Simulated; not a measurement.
# Pt_Al in Al2O3 (R-3c), charge −1, part 2 of 2

How does the lattice of Al2O3 (R-3c) respond to Pt_Al at charge −1, and which states lie at the filling edge? The model is a cell of 80 host atoms with 1 Al taken out and 1 Pt put in.

Plane-wave PAW DFT, PBEsol; relaxation and single points of a defect supercell at fixed charge in a uniform background.

So far: The starting structure; Relaxation, PBEsol.

### 3. Levels and charges at this geometry

Level of this step: plane-wave PAW DFT, PBEsol; single point of a charged defect supercell on the structure relaxed with PBEsol; PAW set soft_1.

The relaxed structure is kept and the sampling changed to a 2×2×2 shifted mesh. This run also reports how far each state near the gap is spread, and the spin density at the nuclei.

The sampling is now a 2×2×2 shifted mesh.

qm1_M2.point/input.yaml

```yaml
crystal:
  checkpoint: "../qm1_M2.relax.run"
  host: checkpoint
total_charge: -1
basis:
  ecutwfc: 420
  xc_grid: 2
hamiltonian:
  xc: pbesol
  pseudopotentials: { kind: paw, paw: { folder: soft_1 }, xc_functional: pbe }
kpoints:
  mp_grid: { grid: [2, 2, 2], shift: [0.5, 0.5, 0.5] }
magnetization:
  spin_polarized: true
  initial_magnetization: 2
  spin_locking: { lock_magnetization: hard }
scf:
  occupations: { method: fermi_dirac, width: 0.01 }
  max_iter: 80
output:
  forces: true
  eigenvalues: true
  charged_corrections:
    epsilon: [3.29, 3.29, 3.26]
    static_epsilon: [9.66, 9.66, 11.75]
    defect_position: [0.426023, 0.426023, 0.426023]
  eigenstates: { localisation: true }
  populations: true
  efg: {}
checkpoint:
  read: "../qm1_M2.relax.run"
  write: "../qm1_M2.point.run"
  compress: false
  write_wavefunctions: false
  write_every: 100000
```

On the command line:

```sh
dft run input.yaml --threads 4 --pin off --max-ram 7536MiB --backend cpu --events-out ev --progress --plain --runs-dir out
```

Numbers of over 12 decimals in the logs are rounded to 6 here.

Output:

```text
[...]
Warning: the atoms were moved onto the symmetric positions of the space group found under crystal.symmetry.tolerance 1.0e-5 (fractional; [...]
Warning: checkpoint.read: the run can stay near the saved state's solution: 62 site(s) moved relative to the saved geometry (max |Δs| = 4.459e-6 fractional); [...]
crystal.checkpoint: the structure is that of <dir>, a `relax` run, at its step 6: its result, under pbesol at a charge of -1 e; 80 atoms read, 0 with a starting moment; crystal.structure_sha256 for this input is
Pt: output.efg is read without spin–orbit coupling, which moves field gradients at and beside such atoms by some per cent and up to a factor of two; PAW files take it under magnetization.noncollinear and magnetization.spin_orbit
[...]
Crystal: 80 atoms, lattice volume = 684.717 Å³
Basis set: ecut = 420 eV, 13355 PW (Γ), exchange–correlation on 144×144×144 points (8 copies of the dense FFT grid, shifted against one another)
Bands: 281, of which v1, the nominal top of the filled ones, is band 200 counted from 1 (199 counted from 0)
Symmetry: 3 space group operations
[...]
k-points: 2 of 8 (time reversal used)
[...]
Starting moments: Σ|m| = 2 μB on 80 of 80 sites; this step starts from the density that it was given
[...]
iter 1 solved again at ethr=1.76e-7 eV; its pass at ethr=3.10e-3 eV (dr2=7.05e-4 eV) is discarded
[...]
SCF iter   6: F=-55671.416175 eV  HF=-55671.416175 eV  |F-HF|=4.53e-9  |Δ(HF+E_count)|=   4.14e-8  Δρ=1.15e-6 (↑1.09e-6 ↓1.15e-6)  dr2=2.90e-8  dr2_m=4.23e-10  M=2.000 μB ∫|m|=2.099 μB  ethr=2.50e-11  ⟨swp⟩=12.8  Hψ=4621  notcnv=0
SCF 1 converged in 6 iterations: F = -55671.416175 eV  dr2 = 2.90e-8
[...]
SCF converged after 6 iterations
Stability checked in part: among states of this total moment the steps that led to this state did not find it unstable. No probe was made; neither looks for a lower state of another moment (fixed_total_moment; see scf.lower_state_search)
Magnetization: 2.0000 μB (201.0000 up, 199.0000 down)
Absolute magnetization: 2.1001 μB (∫|ρ↑−ρ↓|, with the PAW one-centre terms)
[...]
Per-site moments (μB) at R_I (Å): [(-0.000998514, 0.778555), (1.047578, 0.860283), (7.197856825107469e-5, 0.766693), [... 77 left out ...]
Free energy (F): -55671.416175 eV
[...]
Internal energy: -55671.416175 eV  (E = F + TS)
E sigma→0 (E₀):  -55671.416175 eV
Fermi energy:    11.891538 (↑ 12.741545, ↓ 11.077289) eV
[...]
--- Forces (eV/Å), atoms counted from 1 ---
  atom   1  Al    -0.00000000    -0.00000000     0.00277872
  atom   2  Pt    -0.00000000    -0.00000000    -0.01665254
  [... 15 atoms left out ...]
  atom  18  O      0.00181590     0.00679012     0.00801119
  [... 1 atom left out ...]
  atom  20  O     -0.01656880    -0.00265948    -0.00106975
  [... 4 atoms left out ...]
  atom  25  O      0.00497247    -0.00496768     0.00801119
  atom  26  O      0.00598123     0.01567875    -0.00106975
  [... 6 atoms left out ...]
  atom  33  Al     0.00524391     0.00075693     0.00430820
  [... 13 atoms left out ...]
  atom  47  O     -0.00678837    -0.00182244     0.00801119
  [... 1 atom left out ...]
  atom  49  O      0.01058758    -0.01301927    -0.00106975
  [... 13 atoms left out ...]
  atom  63  Al    -0.00196644    -0.00491983     0.00430820
  [... 17 atoms left out ...]
  max |Σ_I F_I| component: 1.28e-5 eV/Å
--- PAW observables at the nuclei: V_zz in 10²¹ V/m², potentials from the cell's mean, atoms counted from 1 ---
  atom   1  Al V_zz =    +0.696576   η = 0.0000   by run symmetry: allowed
            electrostatic potential = -1231.874118 V   contact ρ = 10081.531037 e/Å³   contact ρ_s (e/Å³): all electrons -0.041183, valence -0.041598
  atom   2  Pt V_zz =    +1.039294   η = 0.0000   by run symmetry: allowed
[...]
atom  18  O  V_zz =    -3.522851   η = 0.5710   by run symmetry: allowed
[...]
atom  20  O  V_zz =    -3.962283   η = 0.7275   by run symmetry: allowed
[...]
atom  25  O  V_zz =    -3.522851   η = 0.5710   by run symmetry: allowed
[...]
atom  26  O  V_zz =    -3.962283   η = 0.7275   by run symmetry: allowed
[...]
atom  33  Al V_zz =    -0.578698   η = 0.2996   by run symmetry: allowed
[...]
atom  47  O  V_zz =    -3.522851   η = 0.5710   by run symmetry: allowed
[...]
atom  49  O  V_zz =    -3.962283   η = 0.7275   by run symmetry: allowed
[...]
atom  63  Al V_zz =    -0.578698   η = 0.2996   by run symmetry: allowed
[...]
F Makov-Payne    = n/a  (the rows are of the electrons' constant alone; dft place-levels tells what screens the charge)
[...]
--- Band table (eV) ---
[...]
[... further k-points left out ...]
--- Löwdin populations: 80 sites ---
  site symbol       q [e]    m [muB]
     0     Al      1.7965    -0.0050
     1     Pt     17.0159     1.2332
  [... 15 atoms left out ...]
    17      O      6.7725     0.1164
  [... 1 atom left out ...]
    19      O      6.7779     0.1222
  [... 4 atoms left out ...]
    24      O      6.7725     0.1164
    25      O      6.7779     0.1222
  [... 6 atoms left out ...]
    32     Al      1.7793    -0.0028
  [... 13 atoms left out ...]
    46      O      6.7725     0.1164
  [... 1 atom left out ...]
    48      O      6.7779     0.1222
  [... 13 atoms left out ...]
    62     Al      1.7793    -0.0028
  [... 17 atoms left out ...]
  spilling = 0.007844 (of n_electrons = 400.000000)
```

Elapsed: 77 s, on 4 threads of Arm Neoverse V1, shared host; peak memory 3.8 GiB; 4.7 min of CPU time.

The column dr2 measures how far the density is from self-consistency, as an energy; F and HF (Harris–Foulkes) agree once it is small.

Under PBEsol at a 2×2×2 shifted mesh the largest force component on this structure is 0.02 eV/Å.

From eigenstates.tsv, first k-point; energies on the run's zero. The participation number counts the atoms that a state is spread over, of 80; bands count from 0.

```
spin  band  energy (eV)  occupation  participation  largest share on  share
down   193        7.735        1.00           21.7               O18   0.10
down   194        7.873        1.00           33.3               O76   0.05
down   195        7.908        1.00           27.2               O76   0.06
down   196        9.543        1.00            2.0               Pt2   0.70
down   197        9.560        1.00            2.0               Pt2   0.69
down   198        9.752        1.00            2.1               Pt2   0.69
down   199       12.415        0.00            2.7               Pt2   0.59
down   200       12.421        0.00            2.7               Pt2   0.59
down   201       14.133        0.00           74.4               Pt2   0.03
down   202       15.563        0.00           58.3               Pt2   0.06
down   203       16.296        0.00           21.8               Pt2   0.17
  up   195        7.829        1.00           33.8               O76   0.06
  up   196        9.109        1.00            2.2               Pt2   0.67
  up   197        9.132        1.00            2.2               Pt2   0.66
  up   198        9.322        1.00            2.2               Pt2   0.67
  up   199       11.379        1.00            3.2               Pt2   0.54
  up   200       11.386        1.00            3.2               Pt2   0.54
  up   201       14.084        0.00           68.4               Pt2   0.05
  up   202       15.476        0.00           41.6               Pt2   0.10
  up   203       16.146        0.00           27.1               Pt2   0.15
  up   204       16.706        0.00           62.2              Al12   0.02
  up   205       16.848        0.00           54.1               O16   0.04
```

Under PBEsol at the first k-point of a 2×2×2 shifted mesh, the highest filled state is spin up, spread over 3 of 80 atoms, and the lowest empty one, 1.03 eV above it, is spin down, spread over 3 of 80 atoms.

Valence electrons by atom (Löwdin), nearest atoms first, with the excess over far atoms of the same element, which can also hold differences between inequivalent host sites (the log counts sites from 0):

| atom | distance from the centre (Å) | electrons | excess |
| --- | --- | --- | --- |
| Pt2 | 0.09 | 17.016 | - |
| O26 | 2.12 | 6.778 | -0.001 |
| O20 | 2.12 | 6.778 | -0.001 |
| O49 | 2.12 | 6.778 | -0.001 |
| O25 | 2.17 | 6.772 | -0.006 |
| O47 | 2.17 | 6.772 | -0.006 |
| O18 | 2.18 | 6.772 | -0.006 |
| Al1 | 2.61 | 1.796 | 0.044 |

The largest moments in the atoms' spheres: Pt2 1.05, O18 0.10, O47 0.10, O25 0.10, O49 0.09, O20 0.09 μB.

Isotropic hyperfine couplings from the contact spin densities (Fermi contact term with core polarisation, no dipolar part), the largest:

```csv
atom,isotope,distance from the centre (Å),contact spin density (e/Å³),A (MHz)
Pt2,195Pt,0.09,-13.2,-952.1
O18,17O,2.18,0.843,-37.9
O25,17O,2.17,0.843,-37.9
O47,17O,2.17,0.843,-37.9
O20,17O,2.12,0.661,-29.7
O26,17O,2.12,0.661,-29.7
O49,17O,2.12,0.661,-29.7
Al1,27Al,2.61,-0.0412,-3.6
Al33,27Al,2.80,-0.0370,-3.2
Al53,27Al,2.81,-0.0370,-3.2
```

From the caveats of place-levels on the PBEsol run of this state at a 2×2×2 shifted mesh, each cut to its opening words:

- charge −1 (2 μB): its alignment with the host at atomic sites is doubtful: the mean over the far sites moves by -0.0589 eV from their farther parts to their nearer, more than [...]
- charge −1 (2 μB): its displacements don't fall off away from the defect: farther atoms stand 0.01 Å off the host's places

### 4. Summary of results

```json
{
  "charge": "−1",
  "total moment": "2.00 μB, locked in the input",
  "energy gained in the first finished relaxation of this state as set up": "5.93 eV, from the randomly displaced start",
  "largest displacement from the ideal sites": "0.27 Å",
  "neighbours of Pt2": "O 2.09, O 2.09, O 2.09, O 2.23, O 2.23, O 2.23 Å",
  "correction by place-levels, image charge and alignment (PBEsol)": "-0.11 eV",
  "move of Pt2 off its site": "0.09 Å",
  "highest filled state at the first k-point": "spin up, spread over 3 of 80 atoms",
  "lowest empty state at the first k-point": "1.03 eV above it, spin down, spread over 3 of 80 atoms",
  "largest moment in an atom's sphere": "1.05 μB on Pt2",
  "largest contact hyperfine coupling": "-952 MHz (195Pt, Pt2)"
}
```

**Reading.** At charge −1 the cell relaxes by 5.93 eV from its start (a figure that depends in part on that start) in its first finished relaxation; after the last one (PBEsol) atoms stand up to 0.27 Å from the ideal sites; at the first k-point the highest filled state is spread over 3 of 80 atoms and the lowest empty one lies 1.03 eV above it. place-levels (PBEsol) holds charge −1 at 2 μB (lowest) and 0 μB (0.12 eV over the lowest), and puts (0/−1) at 3.99 eV above the valence top, with a gap of 6.04 eV. The energy fell by 5.931 eV from the randomly displaced start; against the sites as typed, O49 ends farthest off, by 0.27 Å, once the mean shift is taken out. Against a neutral run at the same places, place-levels reads the difference in charge as narrow (1.18 Å where it is widest against the cell, wide from 1.36 Å); the carrier so read can be that of either run. What this leaves open: PBEsol makes the gap too small and tends to spread out bound carriers; spin–orbit coupling, which can matter with heavy atoms, is left out.

[Logs are printed without paths, hosts, clocks, repeated set-up lines and the standing remarks that a program may print on its own settings, such as how far it seeks lower states.]

[Hosts, paths, dates, database ids (printed as entryN), source tags and the programs' standing remarks are cut or masked in the printed files.]

[A defect's name tells the site on which it was built; relaxed atoms can leave that site.]

[For some hosts the program warned that the k-mesh of the response run may be too coarse for force constants and the static dielectric constant; such warnings are not shown here.]
